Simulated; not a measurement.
# MgO (Fm-3m):Li_Mg-Sb_O, thermodynamic levels from a 54-atom cell

Aim: at which Fermi levels does Li_Mg-Sb_O in MgO (Fm-3m) change its charge? The model is a cell of 54 host atoms with 1 Mg and 1 O taken out and 1 Li and 1 Sb put in.

Method: place-levels on r2SCAN runs: charge-transition levels and formation energies with image-charge correction and potential alignment at the atomic sites; PAW set soft_1.

**What experiment says.**

For MgO, rocksalt (bulk crystal), “Electronic structure of alkaline earth and post-transition metal oxides” (2009, arxiv:0908.1581) quotes earlier work: band gap (literature experimental gap) 7.83 eV [Literature value based on experiment; other listed experimental values range from 7.7 to …].

**1. Set-up**

The cell holds 54 atoms: 26 Mg, 26 O, 1 Sb and 1 Li. Its edges and angles: a = 8.925 Å, b = 8.925 Å, c = 8.925 Å, α = 60.0°, β = 60.0°, γ = 60.0°. It derives from MgO (space group Fm-3m). Nearest the centre at fractional (0.583, 0.583, 0.417): Sb28 at 1.05 Å, Li51 at 1.05 Å, Mg45 at 2.35 Å, Mg33 at 2.35 Å, O32 at 2.35 Å, Mg47 at 2.35 Å, Mg35 at 2.35 Å, O44 at 2.35 Å.

Coordinates:

```xyz
54
Lattice="0.0000 6.3112 6.3112 6.3112 0.0000 6.3112 6.3112 6.3112 0.0000" Properties=species:S:1:pos:R:3 pbc="T T T"
Mg    0.0000    0.0000    0.0000
O     2.1037    2.1037    2.1037
Mg    2.1037    2.1037    0.0000
O     4.2075    4.2075    2.1037
Mg    4.2075    4.2075    0.0000
O     6.3112    6.3112    2.1037
Mg    2.1037    0.0000    2.1037
O     4.2075    2.1037    4.2075
Mg    4.2075    2.1037    2.1037
O     6.3112    4.2075    4.2075
Mg    6.3112    4.2075    2.1037
O     8.4150    6.3112    4.2075
Mg    4.2075    0.0000    4.2075
O     6.3112    2.1037    6.3112
Mg    6.3112    2.1037    4.2075
O     8.4150    4.2075    6.3112
Mg    8.4150    4.2075    4.2075
O    10.5187    6.3112    6.3112
Mg    0.0000    2.1037    2.1037
O     2.1037    4.2075    4.2075
Mg    2.1037    4.2075    2.1037
O     4.2075    6.3112    4.2075
Mg    4.2075    6.3112    2.1037
O     6.3112    8.4150    4.2075
Mg    2.1037    2.1037    4.2075
O     4.2075    4.2075    6.3112
Mg    4.2075    4.2075    4.2075
Sb    6.3112    6.3112    6.3112
Mg    6.3112    6.3112    4.2075
O     8.4150    8.4150    6.3112
Mg    4.2075    2.1037    6.3112
O     6.3112    4.2075    8.4150
Mg    6.3112    4.2075    6.3112
O     8.4150    6.3112    8.4150
Mg    8.4150    6.3112    6.3112
O    10.5187    8.4150    8.4150
Mg    0.0000    4.2075    4.2075
O     2.1037    6.3112    6.3112
Mg    2.1037    6.3112    4.2075
O     4.2075    8.4150    6.3112
Mg    4.2075    8.4150    4.2075
O     6.3112   10.5187    6.3112
Mg    2.1037    4.2075    6.3112
O     4.2075    6.3112    8.4150
Mg    4.2075    6.3112    6.3112
O     6.3112    8.4150    8.4150
Mg    6.3112    8.4150    6.3112
O     8.4150   10.5187    8.4150
Mg    4.2075    4.2075    8.4150
O     6.3112    6.3112   10.5187
Li    6.3112    6.3112    8.4150
O     8.4150    8.4150   10.5187
Mg    8.4150    8.4150    8.4150
O    10.5187   10.5187   10.5187
```

The host's dielectric constants go in as inputs: 3.24 for the electrons alone, 10.37 with the ions, from a response run on this crystal (DFPT, PBEsol) at that run's own cell.

The cell's shortest repeat is 8.9 Å.

**2. Charge states**

A transition level is the Fermi level at which two charge states cost the same, so each charge needs its own total energy, at its own relaxed structure.

Each atom starts 0.05 Å or so off its site in a random direction: a symmetric start keeps its symmetry, and would miss off-centre moves and Jahn–Teller distortions. Forces are taken at one point at (¼, ¼, ¼). The cell holds 2 electrons more than the neutral one, with a uniform background that keeps it neutral on the whole.

The sampling was tested on the host first: at the k-points planned (1x1x1 shifted 0.25 0.25 0.25) its energy lies 0.020 eV an atom from the dense-mesh value, under the bound of 0.02 eV set for this test; that bounds the host's error, not the defect's.

One state's input; the others differ in charge, spin, start and seed, and in occupations where the table says so.

The input, qm2.relax/input.yaml:

```yaml
crystal:
  lattice:
    - [0.0, 2.10374764, 2.10374764]
    - [2.10374764, 0.0, 2.10374764]
    - [2.10374764, 2.10374764, 0.0]
  atoms:
    - { symbol: Mg, position: [0.0, 0.0, 0.0] }
    - { symbol: O, position: [0.5, 0.5, 0.5] }
  supercell: [3, 3, 3]
  defects:
    - { substitution: { at: 50, symbol: Li } }
    - { substitution: { at: 27, symbol: Sb } }
total_charge: -2
basis:
  ecutwfc: 500
  xc_grid: 2
hamiltonian:
  xc: r2scan
  pseudopotentials: { kind: paw, paw: { folder: soft_1 } }
kpoints:
  mp_grid: { grid: [1, 1, 1], shift: [0.25, 0.25, 0.25] }
scf:
  occupations: { method: fixed }
  max_iter: 100
output:
  forces: true
  charged_corrections:
    epsilon: 3.24
    static_epsilon: 10.37
    defect_position: [0.583333, 0.583333, 0.416667]
relax:
  f_tol: 0.02
  max_steps: 80
  random_displacement: { amplitude: 0.05, seed: 2253 }
checkpoint:
  write: "../qm2.relax.run"
  compress: false
  write_wavefunctions: true
  write_every: 100000
```

Started as:

```bash
dft run input.yaml --threads 4 --pin off --max-ram 7536MiB --backend cpu --events-out ev --progress --plain --runs-dir out
```

Defect states can disperse in a cell of this size, so the energy is taken again at a 2×2×2 shifted mesh, on the relaxed structure.

The run of this state that the levels use, under r2SCAN:

The input, qm2.point/input.yaml:

```yaml
crystal:
  checkpoint: "../qm2.relax.run"
  host: checkpoint
total_charge: -2
basis:
  ecutwfc: 500
  xc_grid: 2
hamiltonian:
  xc: r2scan
  pseudopotentials: { kind: paw, paw: { folder: soft_1 } }
kpoints:
  mp_grid: { grid: [2, 2, 2], shift: [0.5, 0.5, 0.5] }
scf:
  occupations: { method: fermi_dirac, width: 0.01 }
  max_iter: 100
output:
  forces: true
  eigenvalues: true
  charged_corrections:
    epsilon: 3.24
    static_epsilon: 10.37
    defect_position: [0.583333, 0.583333, 0.416667]
  eigenstates: { localisation: true }
  populations: true
checkpoint:
  read: "../qm2.relax.run"
  write: "../qm2.point.run"
  compress: false
  write_wavefunctions: false
  write_every: 100000
```

Relaxations under r2SCAN at one point at (¼, ¼, ¼); times on 4 threads of Intel Xeon Platinum 8259CL at 2.50GHz (Skylake/Cascade Lake), shared host:

```
charge  moment (μB)  occupations        outcome  steps  largest displacement against the far atoms (Å)     time
    −2            0        fixed      converged      9                                            0.66  1.8 min
    −1            1        fixed      converged     11                                            0.64  5.5 min
     0            0        fixed  not converged      1                                               -  2.1 min
     0            0  fermi-dirac      converged     15                                            0.88    3 min
    +1            1        fixed      converged     16                                            1.19  6.9 min
     0            2        fixed      converged     11                                            0.80  5.3 min
```

Single points under r2SCAN at a 2×2×2 shifted mesh; times on 4 threads of Intel Xeon Platinum 8259CL at 2.50GHz (Skylake/Cascade Lake), shared host:

```
charge  moment (μB)  occupations    outcome     time
    −2            0  fermi-dirac  converged     50 s
    −1            1  fermi-dirac  converged  2.5 min
     0            0  fermi-dirac  converged     60 s
    +1            1  fermi-dirac  converged  2.2 min
     0            2  fermi-dirac  converged  2.7 min
```

Distances (Å) from the ideal centre to the nearest atoms after relaxation with r2SCAN:

```
charge  moment (μB)       1.       2.      3.       4.       5.       6.
    −2            0  Sb 0.68  Li 1.56  O 2.55   O 2.55  Mg 2.57  Mg 2.57
    −1            1  Sb 0.72  Li 1.55  O 2.51   O 2.52   O 2.52   O 2.52
     0            0  Sb 0.52  Li 1.71  O 2.21  Mg 2.51   O 2.53   O 2.55
     0            2  Sb 0.58  Li 1.66  O 2.48   O 2.49   O 2.51   O 2.52
    +1            1  Sb 0.28  Li 1.96  O 2.28   O 2.52  Mg 2.53  Mg 2.55
```

**3. Placing the levels, r2SCAN**

A charged cell interacts with its images and the background, and its potential has another zero than the host's. place-levels removes the first by a point-charge model, screened by the static dielectric constant since the ions have relaxed around the charge, and the second by comparing potentials at atoms far from the defect.

The host is a run of the defect-free crystal in the same cutoffs, grids and k-points, so that basis and sampling errors cancel in part in the differences. The host is run in a cell of 2 atoms on a matching mesh. Its band edges are searched through the zone by a band path, so the gap is smaller than, or equal to, that on the mesh. Chemical potentials are energies per atom of Mg (hcp), Li (bcc), O (O2 molecule) and Sb (A7 rhombohedral), run with the same functional and cutoff.

The input, levels.point.yaml:

```yaml
host:
  run: host.point.run
states: [qm2.point.run, qm1_M1.point.run, q0.point.run, qp1_M1.point.run, q0_M2.point.run]
geometry_from:
  qm2.point.run: qm2.relax.run
  qm1_M1.point.run: qm1_M1.relax.run
  q0.point.run: q0.relax_smeared.run
  qp1_M1.point.run: qp1_M1.relax.run
  q0_M2.point.run: q0_M2.relax.run
chemical_potentials:
  Mg:
    energy: -1926.407918
    dataset: "<sha256 of the dataset>"
  Li:
    energy: -205.132397
    dataset: <sha256 of the dataset>
  O:
    energy: -565.989614
    dataset: <sha256 of the dataset>
  Sb:
    energy: -6499.197686
    dataset: <sha256 of the dataset>
epsilon: 3.24
static_epsilon: 10.37
vertical:
  - { from: qm2.point.run, to: qm2.point_neutral.run }
  - { from: qm1_M1.point.run, to: qm1_M1.point_neutral.run }
  - { from: qp1_M1.point.run, to: qp1_M1.point_neutral.run }
```

Started as:

```bash
dft place-levels levels.point.yaml -- --threads 4 --pin off --max-ram 7536MiB
```

Numbers of over 12 decimals in the logs are rounded to 6 here.

Output:

```text
[... repeated set-up lines and file paths are left out, and long positions are rounded to six places ...]
(+1/0) 2.686 eV above the valence edge, 2.992 eV under the conduction edge
(0/-1) 3.334 eV above the valence edge, 2.344 eV under the conduction edge
(-1/-2) 4.357 eV above the valence edge, 1.321 eV under the conduction edge
formation energy of charge +1: +13.300 eV with the Fermi level at the valence edge
formation energy of charge 0: +15.986 eV with the Fermi level at the valence edge
formation energy of charge -1: +19.320 eV with the Fermi level at the valence edge
formation energy of charge -2: +23.677 eV with the Fermi level at the valence edge
vertical -2 to 0: no energy, since no alignment is typed
  the change from vertical[0].from (qm2.point.run) to vertical[0].to (qm2.point_neutral.run): by its potential at epsilon 3.24 it stands at 0.525 0.525 0.486, with an rms radius of about 1.7 Å (1.0 1.0 0.9 Å across the planes of the cell's vectors); [...]
vertical -1 to 0: no energy, since no alignment is typed
  the change from vertical[1].from (qm1_M1.point.run) to vertical[1].to (qm1_M1.point_neutral.run): by its potential at epsilon 3.24 it stands at 0.524 0.525 0.465, with an rms radius of about 2.0 Å (1.2 1.2 1.2 Å across the planes of the cell's vectors); [...]
vertical +1 to 0: no energy, since no alignment is typed
  the change from vertical[2].from (qp1_M1.point.run) to vertical[2].to (qp1_M1.point_neutral.run): by its potential at epsilon 3.24 it stands at 0.552 0.561 0.419, with an rms radius of about 1.8 Å (1.2 0.9 1.1 Å across the planes of the cell's vectors); [...]
  edges by r2scan, gap 5.678 eV; the host is sampled to repeats of 17.85 Å
  the defect's cells are sampled to repeats of 17.85 Å, like sampling
[...]
charge -2: -71627.5964 eV with its correction of +0.276 eV, at epsilon 10.37, aligned at sites: +0.3665 eV, mean over 10 atomic sites at or beyond 4.46 Å from the defect at [0.5833, 0.5833, 0.4167], with +0.000000 for the charge's moments and without [...]
  charge 0: states[2] (q0.point.run) stands 0.313 eV higher, with a moment of 0.00 μB against 2.00
  of states[3] (qp1_M1.point.run): its alignment with the host at atomic sites is doubtful: the cell is too small to show whether the defect's potential has decayed: take a larger one; [...]
  of states[4] (q0_M2.point.run): its alignment with the host at atomic sites is doubtful: the cell is too small to show whether the defect's potential has decayed: take a larger one; [...]
  of states[1] (qm1_M1.point.run): its alignment with the host at atomic sites is doubtful: the cell is too small to show whether the defect's potential has decayed: take a larger one; [...]
  of states[0] (qm2.point.run): it parts from the run that its charge is read beside by 2 carriers, of which the mean alone is read, by its potential at epsilon 3.24, taken for that of held ions (one typed too small widens it): that is narrow, but one of them [...]
  of states[2] (q0.point.run): its alignment with the host at atomic sites is doubtful: the cell is too small to show whether the defect's potential has decayed: take a larger one; [...]
  of vertical[0].from (qm2.point.run): it parts from the run that its charge is read beside by 2 carriers, of which the mean alone is read, by its potential at epsilon 3.24, taken for that of held ions (one typed too small widens it): that is narrow, but one [...]
  vertical[0].to (qm2.point_neutral.run): levels filled in part (TS 0.012 eV): its energy is of no whole electron's
  of vertical[1].from (qm1_M1.point.run): stability_check_not_made
  vertical[1].to (qm1_M1.point_neutral.run): levels filled in part (TS 0.003 eV): its energy is of no whole electron's
  of vertical[2].from (qp1_M1.point.run): stability_check_not_made
```

The job ended after 0.74 s (4 threads of Intel Xeon Platinum 8259CL at 2.50GHz (Skylake/Cascade Lake), shared host).

Levels between the charges placed, in eV above the valence top:

```
        gap (eV)  (+1/0)  (0/−1)  (−1/−2)
r2SCAN      5.68    2.69    3.33     4.36
```

Corrections by state:

```
charge  moment (μB)  image terms and alignment (eV)  band filling (eV)  ε used  over the lowest of its charge, as the program ranks them, band filling apart (eV)
    +1          1.0                           0.642                  -   10.37                                                                              0.000
     0          2.0                           0.000                  -       -                                                                              0.000
    −1          1.0                          -0.152                  -   10.37                                                                              0.000
    −2          0.0                           0.276                  -   10.37                                                                              0.000
     0          0.0                           0.000                  -       -                                                                              0.313
```

The charged structures listed were also run neutral, and place-levels reads from each pair, by the potential or the spins, how wide the charge is by which they differ; that can be the carrier of either run.

```
charge  rms radius (Å)  spread where it is widest against the cell (Å)  wide from (Å)  reading
    +1             1.8                                            1.22           1.26   narrow
    −1             2.0                                            1.20           1.26   narrow
    −2             1.7                                            1.01           1.26   narrow
```

The neutral runs of these pairs need not share the spin of the lowest neutral state, and very wide values only mean spread over the cell.

From the program's caveats on the states, each cut to its opening words:

- charge +1 (1 μB), 0 (2 μB), −1 (1 μB), −2, 0: its alignment with the host at atomic sites is doubtful: the cell is too small to show whether the defect's potential has decayed: take a larger one
- charge +1 (1 μB): the far atoms show a dipole or second moment of the defect's charge, for which the correction takes or leaves out 1.984 eV: further moments aren't read, and [...]
- charge +1 (1 μB), 0 (2 μB), −1 (1 μB): flagged: stability check not made
- charge 0 (2 μB): the far atoms show a dipole or second moment of the defect's charge, for which the correction takes or leaves out 2.537 eV: further moments aren't read, and [...]
- charge −1 (1 μB): the far atoms show a dipole or second moment of the defect's charge, for which the correction takes or leaves out 1.994 eV: further moments aren't read, and [...]
- charge −2: it parts from the run that its charge is read beside by 2 carriers, of which the mean alone is read, by its potential at epsilon 3.24, taken for that of held [...]
- charge −2: the far atoms show a dipole or second moment of the defect's charge, for which the correction takes or leaves out 1.826 eV: further moments aren't read, and [...]
- charge 0: the far atoms show a dipole or second moment of the defect's charge, for which the correction takes or leaves out 1.844 eV: further moments aren't read, and [...]

The host's formation energy from the elements is -2.963 eV per atom; it sets how far the chemical potentials can move.

Limit set by the element alone; other compounds of these elements are not counted. Chemical potentials from the elements' reference states: Mg 0.00 eV, O -5.93 eV, Li 0.00 eV, Sb 0.00 eV. Formation energy by charge state (Mg-rich; gap 5.68 eV):

```
charge  at valence top (eV)  at conduction bottom (eV)  correction included (eV)
    +1                 7.37                      13.05                      0.64
     0                10.06                      10.06                      0.00
    −1                13.39                       7.72                     -0.15
    −2                17.75                       6.40                      0.28
```

Fermi level (eV), lowest formation energy (eV) and a bar from the least value:
```
     0.00       7.37 ########
     0.52       7.89 ############
     1.03       8.41 ################
     1.55       8.92 #####################
     2.06       9.44 #########################
     2.58       9.95 #############################
     3.10      10.06 ##############################
     3.61       9.78 ############################
     4.13       9.26 #######################
     4.65       8.46 #################
     5.16       7.43 ########
     5.68       6.40
```

Limit set by the element alone; other compounds of these elements are not counted. Chemical potentials from the elements' reference states: O 0.00 eV, Mg -5.93 eV, Li 0.00 eV, Sb 0.00 eV. Formation energy by charge state (O-rich; gap 5.68 eV):

```
charge  at valence top (eV)  at conduction bottom (eV)  correction included (eV)
    +1                 7.37                      13.05                      0.64
     0                10.06                      10.06                      0.00
    −1                13.39                       7.72                     -0.15
    −2                17.75                       6.40                      0.28
```

Fermi level (eV), lowest formation energy (eV) and a bar from the least value:
```
     0.00       7.37 ########
     0.52       7.89 ############
     1.03       8.41 ################
     1.55       8.92 #####################
     2.06       9.44 #########################
     2.58       9.95 #############################
     3.10      10.06 ##############################
     3.61       9.78 ############################
     4.13       9.26 #######################
     4.65       8.46 #################
     5.16       7.43 ########
     5.68       6.40
```

**4. Outcome**

```json
{
 "gap of the host": "5.68 eV (r2SCAN)",
 "level (plus 1/0)": "2.69 eV above the valence top",
 "level (0/minus 1)": "3.33 eV above the valence top",
 "level (minus 1/minus 2)": "4.36 eV above the valence top",
 "lowest of the charges placed, just above the valence top (0.02 eV)": "+1",
 "lowest of the charges placed, just below the conduction bottom (0.02 eV)": "−2",
 "lowest formation energy at mid-gap of the charges run, Mg-rich": "10.06 eV",
 "lowest formation energy at mid-gap of the charges run, O-rich": "10.06 eV"
}
```

What this shows: Of the charges placed (−2, −1, 0 and +1), the lowest changes at 2.69 eV (+1/0), 3.33 eV (0/−1) and 4.36 eV (−1/−2) above the valence top, in a gap of 5.68 eV. Charges above +1 and below −2 were not placed, so these runs say nothing of levels that involve them. States placed: +1 at 1 μB; 0 at 2 μB and 0 μB; −1 at 1 μB; −2 at 0 μB. Other spin states or structures, where not listed, weren't placed. Li and Sb is taken at its element; compounds, which aren't counted here, bound the chemical potentials and would shift these formation energies. The program doubts the alignment of potentials for at least one state, a sign that the cell is small. Keep in mind: the images are only 8.9 Å apart; r2SCAN makes the gap too small and tends to spread out bound carriers; where a gas molecule sets a chemical potential or the host's formation energy, its binding is uncorrected; spin–orbit coupling, which can matter with heavy atoms, is left out; force components of up to 0.15 eV/Å remain in a run at the final settings.

Comparison with the measured values:

```
                             quantity  measured           r2SCAN
band gap (least gap of the host) (eV)      7.83  5.68 (-2.15 eV)
```

Measured values from arxiv:0908.1581 (2009).

**Verdict.** The band gap is off by -2.15 eV: a clear miss. Local and semilocal functionals usually give gaps below the measured ones. Zero-point and thermal motion shift the measured gap.

[Logs are printed without paths, hosts, clocks, repeated set-up lines and the standing remarks that a program may print on its own settings, such as how far it seeks lower states.]

[Hosts, paths, dates, database ids (printed as entryN), source tags and the programs' standing remarks are cut or masked in the printed files.]

[Where a table of states has a column of steps, it counts the stored structures, which are thinned; the runs took as many ionic steps or more.]

[A defect's name tells the site on which it was built; relaxed atoms can leave that site.]

[For some hosts the program warned that the k-mesh of the response run may be too coarse for force constants and the static dielectric constant; such warnings are not shown here.]
